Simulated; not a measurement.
# CaMg3Si4O12 (C2): Ca_Si (site 2), q = −1, part 2 of 2

How does the lattice of CaMg3Si4O12 (C2) respond to Ca_Si (site 2) at charge −1, and which states lie at the filling edge? The model is a cell of 80 host atoms with 1 Si taken out and 1 Ca put in.

Plane-wave PAW DFT, PBEsol; relaxation and single points of a defect supercell at fixed charge in a uniform background.

So far: Starting point; Geometry, PBEsol.

## Step 3: Single point

Level of this step: plane-wave PAW DFT, PBEsol; single point of a charged defect supercell on the structure relaxed with PBEsol.

The relaxed structure is kept and the sampling changed to a 2×2×2 shifted mesh. This run also reports how far each state near the gap is spread, and the spin density at the nuclei.

The sampling is now a 2×2×2 shifted mesh.

qm1_M1.point/input.yaml reads:

```yaml
crystal:
  checkpoint: "../qm1_M1.relax.run"
  host: checkpoint
total_charge: -1
basis:
  ecutwfc: 420
  xc_grid: 2
hamiltonian:
  xc: pbesol
kpoints:
  mp_grid: { grid: [2, 2, 2], shift: [0.5, 0.5, 0.5] }
magnetization:
  spin_polarized: true
  initial_magnetization: 1
  spin_locking: { lock_magnetization: hard }
scf:
  occupations: { method: fermi_dirac, width: 0.01 }
  max_iter: 100
output:
  forces: true
  eigenvalues: true
  charged_corrections:
    epsilon: [[2.95, 0.0, 0.03], [0.0, 2.96, 0.0], [0.03, 0.0, 3.03]]
    static_epsilon: [[8.32, 0.0, -0.49], [0.0, 8.02, 0.0], [-0.49, 0.0, 7.21]]
    defect_position: [0.444148, 0.060062, 0.647038]
  eigenstates: { localisation: true }
  populations: true
  efg: {}
checkpoint:
  read: "../qm1_M1.relax.run"
  write: "../qm1_M1.point.run"
  compress: false
  write_wavefunctions: false
  write_every: 100000
```

Command:

```sh
> dft run input.yaml --threads 4 --pin off --max-ram 7536MiB --backend cpu --events-out ev --progress --plain --runs-dir out
```

Numbers of over 12 decimals in the logs are rounded to 6 here.

Output:

```text
[...]
crystal.checkpoint: the structure is that of <dir>, a `relax` run, at its step 10: its result, under pbesol at a charge of -1 e; 80 atoms read, 0 with a starting moment; crystal.structure_sha256 for this input is
[...]
Crystal: 80 atoms, lattice volume = 867.851 Å³
Basis set: ecut = 420 eV, 16945 PW (Γ), exchange–correlation on 144×144×180 points (8 copies of the dense FFT grid, shifted against one another)
Bands: 340, of which v1, the nominal top of the filled ones, is band 260 counted from 1 (259 counted from 0)
Symmetry: 1 space group operations
[...]
k-points: 4 of 8 (time reversal used)
[...]
Stability of the state it starts from, as read at its close in the collinear treatment: not read negative (Ritz values of 1 − χ₀K, real part plus size of imaginary part, from 1.1 to 1.4, by its mixing steps under no symmetry); [...]
Starting moments: Σ|m| = 1 μB on 80 of 80 sites; this step starts from the density that it was given
[...]
iter 1 solved again at ethr=5.95e-7 eV; its pass at ethr=3.10e-3 eV (dr2=3.09e-3 eV) is discarded
[...]
SCF iter   7: F=-68254.822861 eV  HF=-68254.822861 eV  |F-HF|=1.75e-9  |Δ(HF+E_count)|=   1.50e-8  Δρ=6.67e-7 (↑4.42e-7 ↓6.67e-7)  dr2=7.34e-9  dr2_m=6.95e-10  M=1.000 μB ∫|m|=1.087 μB  ethr=1.93e-11  ⟨swp⟩=7.6  Hψ=10127  notcnv=0
SCF 1 converged in 7 iterations: F = -68254.822861 eV  dr2 = 7.34e-9
[...]
SCF converged after 7 iterations
[...]
Magnetization: 1.0000 μB (260.0000 up, 259.0000 down)
Absolute magnetization: 1.0910 μB (∫|ρ↑−ρ↓|, with the PAW one-centre terms)
[...]
Per-site moments (μB) at R_I (Å): [(7.969220500252542e-6, 0.933205), (0.00122998, 0.927663), (4.900982257639059e-5, 0.940857), [... 77 left out ...]
Free energy (F): -68254.822861 eV
[...]
Internal energy: -68254.822861 eV  (E = F + TS)
E sigma→0 (E₀):  -68254.822861 eV
Fermi energy:    6.365712 (↑ 8.492598, ↓ 6.365712) eV
[...]
--- Forces (eV/Å), atoms counted from 1 ---
  atom   1  Ca    -0.00151386     0.00958398     0.00032103
  atom   2  Ca     0.00306384     0.00555113     0.00442149
  [... 3 atoms left out ...]
  atom   6  Mg    -0.00125109    -0.00126379     0.00179274
  [... 7 atoms left out ...]
  atom  14  Mg    -0.00233621    -0.00256929     0.00646049
  [... 7 atoms left out ...]
  atom  22  Ca     0.00342205    -0.00529071     0.00523374
  [... 3 atoms left out ...]
  atom  26  Si    -0.00536911     0.00557239     0.01030308
  [... 11 atoms left out ...]
  atom  38  O      0.00012081    -0.00188659    -0.01173641
  [... 17 atoms left out ...]
  atom  56  O     -0.00071316     0.00240392     0.00156419
  [... 7 atoms left out ...]
  atom  64  O     -0.00133469     0.00037582    -0.00027318
  [... 6 atoms left out ...]
  atom  71  O     -0.00361176     0.00468652    -0.00759602
  [... 2 atoms left out ...]
  atom  74  O      0.00684248    -0.00613236    -0.00428879
  [... 6 atoms left out ...]
  max |Σ_I F_I| component: 2.42e-5 eV/Å
--- PAW observables at the nuclei: V_zz in 10²¹ V/m², potentials from the cell's mean, atoms counted from 1 ---
  atom   1  Ca V_zz =    -4.252416   η = 0.7006   by run symmetry: allowed
            electrostatic potential = -2215.594932 V   contact ρ = 41137.946634 e/Å³   contact ρ_s (e/Å³): all electrons -0.000771, valence -0.000757
  [... 8 lines on atoms farther from the defect left out ...]
  atom   6  Mg V_zz =    -1.704570   η = 0.8364   by run symmetry: allowed
[...]
atom  14  Mg V_zz =    -4.290037   η = 0.1289   by run symmetry: allowed
[...]
atom  22  Ca V_zz =    -3.521522   η = 0.3301   by run symmetry: allowed
[...]
atom  26  Si V_zz =    +3.901128   η = 0.3191   by run symmetry: allowed
[...]
atom  38  O  V_zz =    +7.385252   η = 0.2091   by run symmetry: allowed
[...]
atom  56  O  V_zz =   +13.025762   η = 0.3139   by run symmetry: allowed
[...]
atom  64  O  V_zz =    +4.861511   η = 0.4207   by run symmetry: allowed
[...]
atom  71  O  V_zz =    +5.189468   η = 0.7184   by run symmetry: allowed
[...]
atom  74  O  V_zz =    +4.798317   η = 0.2981   by run symmetry: allowed
[...]
F Makov-Payne    = n/a  (the rows are of the electrons' constant alone; dft place-levels tells what screens the charge)
[...]
--- Band table (eV; the first three rows and the last of 8) ---
[...]
[... further k-points left out ...]
--- Löwdin populations: 80 sites ---
  site symbol       q [e]    m [muB]
     0     Ca      8.2569    -0.0000
     1     Ca      8.2478    -0.0014
  [... 3 atoms left out ...]
     5     Mg      8.4052    -0.0017
  [... 7 atoms left out ...]
    13     Mg      8.3716    -0.0032
  [... 7 atoms left out ...]
    21     Ca      8.2465     0.0135
  [... 3 atoms left out ...]
    25     Si      2.4458    -0.0004
  [... 11 atoms left out ...]
    37      O      7.1781     0.3330
  [... 17 atoms left out ...]
    55      O      7.0559     0.5071
  [... 7 atoms left out ...]
    63      O      7.0102     0.0015
  [... 6 atoms left out ...]
    70      O      7.0357     0.0022
  [... 2 atoms left out ...]
    73      O      7.0042     0.0096
  [... 6 atoms left out ...]
  spilling = 0.011803 (of n_electrons = 519.000000)
```

The job ended after 2.8 min (4 threads of Intel Xeon Platinum 8175M at 2.50GHz (Skylake/Cascade Lake), shared host; peak memory 5.7 GiB).

Under PBEsol at a 2×2×2 shifted mesh the largest force component on this structure is 0.01 eV/Å.

States next to the filling edge at the first k-point, on the run's own zero (eigenstates.tsv). The participation number counts the atoms that a state is spread over, of 80; bands count from 0.

| spin | band | energy (eV) | occupation | participation | largest share on | share |
| --- | --- | --- | --- | --- | --- | --- |
| down | 253 | 5.787 | 1.00 | 8.4 | O74 | 0.28 |
| down | 254 | 5.816 | 1.00 | 10.6 | O38 | 0.23 |
| down | 255 | 5.898 | 1.00 | 6.0 | O58 | 0.35 |
| down | 256 | 5.916 | 1.00 | 10.1 | O71 | 0.20 |
| down | 257 | 6.084 | 1.00 | 5.5 | O56 | 0.38 |
| down | 258 | 6.144 | 1.00 | 5.2 | O38 | 0.36 |
| down | 259 | 6.590 | 0.00 | 3.5 | O56 | 0.45 |
| down | 260 | 11.018 | 0.00 | 63.3 | Mg16 | 0.04 |
| down | 261 | 12.254 | 0.00 | 32.0 | Mg16 | 0.10 |
| down | 262 | 12.428 | 0.00 | 21.8 | Mg13 | 0.16 |
| down | 263 | 12.713 | 0.00 | 34.4 | Mg14 | 0.09 |
| up | 254 | 5.675 | 1.00 | 14.5 | O38 | 0.20 |
| up | 255 | 5.778 | 1.00 | 6.6 | O74 | 0.36 |
| up | 256 | 5.795 | 1.00 | 11.5 | O38 | 0.21 |
| up | 257 | 5.876 | 1.00 | 15.8 | O38 | 0.12 |
| up | 258 | 5.894 | 1.00 | 7.1 | O58 | 0.33 |
| up | 259 | 5.960 | 1.00 | 10.5 | O71 | 0.21 |
| up | 260 | 11.012 | 0.00 | 63.4 | Mg16 | 0.04 |
| up | 261 | 12.245 | 0.00 | 32.0 | Mg16 | 0.10 |
| up | 262 | 12.425 | 0.00 | 21.9 | Mg13 | 0.16 |
| up | 263 | 12.700 | 0.00 | 33.6 | Mg14 | 0.09 |
| up | 264 | 12.793 | 0.00 | 20.6 | Ca3 | 0.17 |

Under PBEsol at the first k-point of a 2×2×2 shifted mesh, the highest filled state is spin down, spread over 5 of 80 atoms, and the lowest empty one, 0.45 eV above it, is spin down, spread over 4 of 80 atoms.

Valence electrons by atom (Löwdin), nearest atoms first, with the excess over far atoms of the same element, which can also hold differences between inequivalent host sites (the log counts sites from 0):

| atom | distance from the centre (Å) | electrons | excess |
| --- | --- | --- | --- |
| Ca22 | 0.45 | 8.246 | 0.001 |
| O74 | 1.75 | 7.004 | 0.048 |
| O38 | 2.06 | 7.178 | 0.222 |
| O56 | 2.08 | 7.056 | 0.100 |
| O71 | 2.38 | 7.036 | 0.079 |
| Si26 | 2.96 | 2.446 | 0.043 |
| Ca1 | 3.17 | 8.257 | 0.011 |
| O64 | 3.23 | 7.010 | 0.054 |

The largest moments in the atoms' spheres: O56 0.41, O38 0.27, O45 0.03, O34 0.03, Ca22 0.02, O36 0.02 μB.

Contact couplings A = (2/3) μ0 ge μB gN μN ρs / (2S h), for each element's most abundant magnetic isotope:

| atom | isotope | distance from the centre (Å) | contact spin density (e/Å³) | A (MHz) |
| --- | --- | --- | --- | --- |
| O56 | 17O | 2.08 | 0.154 | -13.9 |
| Ca22 | 43Ca | 0.45 | -0.228 | 10.2 |
| O34 | 17O | 4.26 | 0.105 | -9.5 |
| O38 | 17O | 2.06 | 0.0917 | -8.2 |
| O45 | 17O | 4.26 | 0.0422 | -3.8 |
| Mg14 | 25Mg | 3.28 | -0.0846 | 3.4 |
| Mg8 | 25Mg | 3.58 | -0.0540 | 2.2 |
| O60 | 17O | 4.47 | 0.0228 | -2.0 |
| O36 | 17O | 4.58 | 0.0222 | -2.0 |
| Si29 | 29Si | 4.15 | -0.0126 | 1.7 |

From the caveats of place-levels on the PBEsol run of this state at a 2×2×2 shifted mesh, each cut to its opening words:

- charge −1 (1 μB): it parts from the run at its places by a charge that spreads by about 2.4 Å along one vector (1.3 Å or more is wide), by its potential at epsilon [[2.95, 0, [...]
- charge −1 (1 μB): its displacements don't fall off away from the defect: farther atoms stand 0.074 Å off the host's places

## Step 4: Outcome

```yaml
charge: −1
total_moment: 1.00 μB, locked in the input
energy_gained_in_the_first_finished_relaxation_of_this_state_as_set_up: 14.28 eV, from the randomly displaced start
largest_displacement_from_the_ideal_sites: 0.84 Å
neighbours_of_ca22: O 2.03, O 2.03, O 2.18, O 2.19, O 2.81, Mg 3.14 Å
correction_by_place_levels_image_charge_and_alignment_pbesol: 0.18 eV
move_of_ca22_off_its_site: 0.45 Å
highest_filled_state_at_the_first_k_point: spin down, spread over 5 of 80 atoms
lowest_empty_state_at_the_first_k_point: 0.45 eV above it, spin down, spread over 4 of 80 atoms
largest_moment_in_an_atom_s_sphere: 0.41 μB on O56
largest_contact_hyperfine_coupling: -13.9 MHz (17O, O56)
```

At charge −1 the cell relaxes by 14.28 eV from its start (a figure that depends in part on that start) in its first finished relaxation; after the last one (PBEsol) atoms stand up to 0.84 Å from the ideal sites; at the first k-point the highest filled state is spread over 5 of 80 atoms and the lowest empty one lies 0.45 eV above it. place-levels (PBEsol) holds charge −1 at 1 μB, and puts (0/−1) at 0.61 eV and (−1/−2) at 1.78 eV above the valence top, with a gap of 4.79 eV. The energy fell by 14.278 eV from the randomly displaced start; against the sites as typed, O71 ends farthest off, by 0.84 Å, once the mean shift is taken out. Against a neutral run at the same places, place-levels reads the difference in charge as wide (2.42 Å where it is widest against the cell, wide from 1.25 Å); the carrier so read can be that of either run. Keep in mind: PBEsol makes the gap too small and tends to spread out bound carriers.

[Logs are printed without paths, hosts, clocks, repeated set-up lines and the standing remarks that a program may print on its own settings, such as how far it seeks lower states.]

[Hosts, paths, dates, database ids (printed as entryN), source tags and the programs' standing remarks are cut or masked in the printed files.]

[A defect's name tells the site on which it was built; relaxed atoms can leave that site.]

[For some hosts the program warned that the k-mesh of the response run may be too coarse for force constants and the static dielectric constant; such warnings are not shown here.]
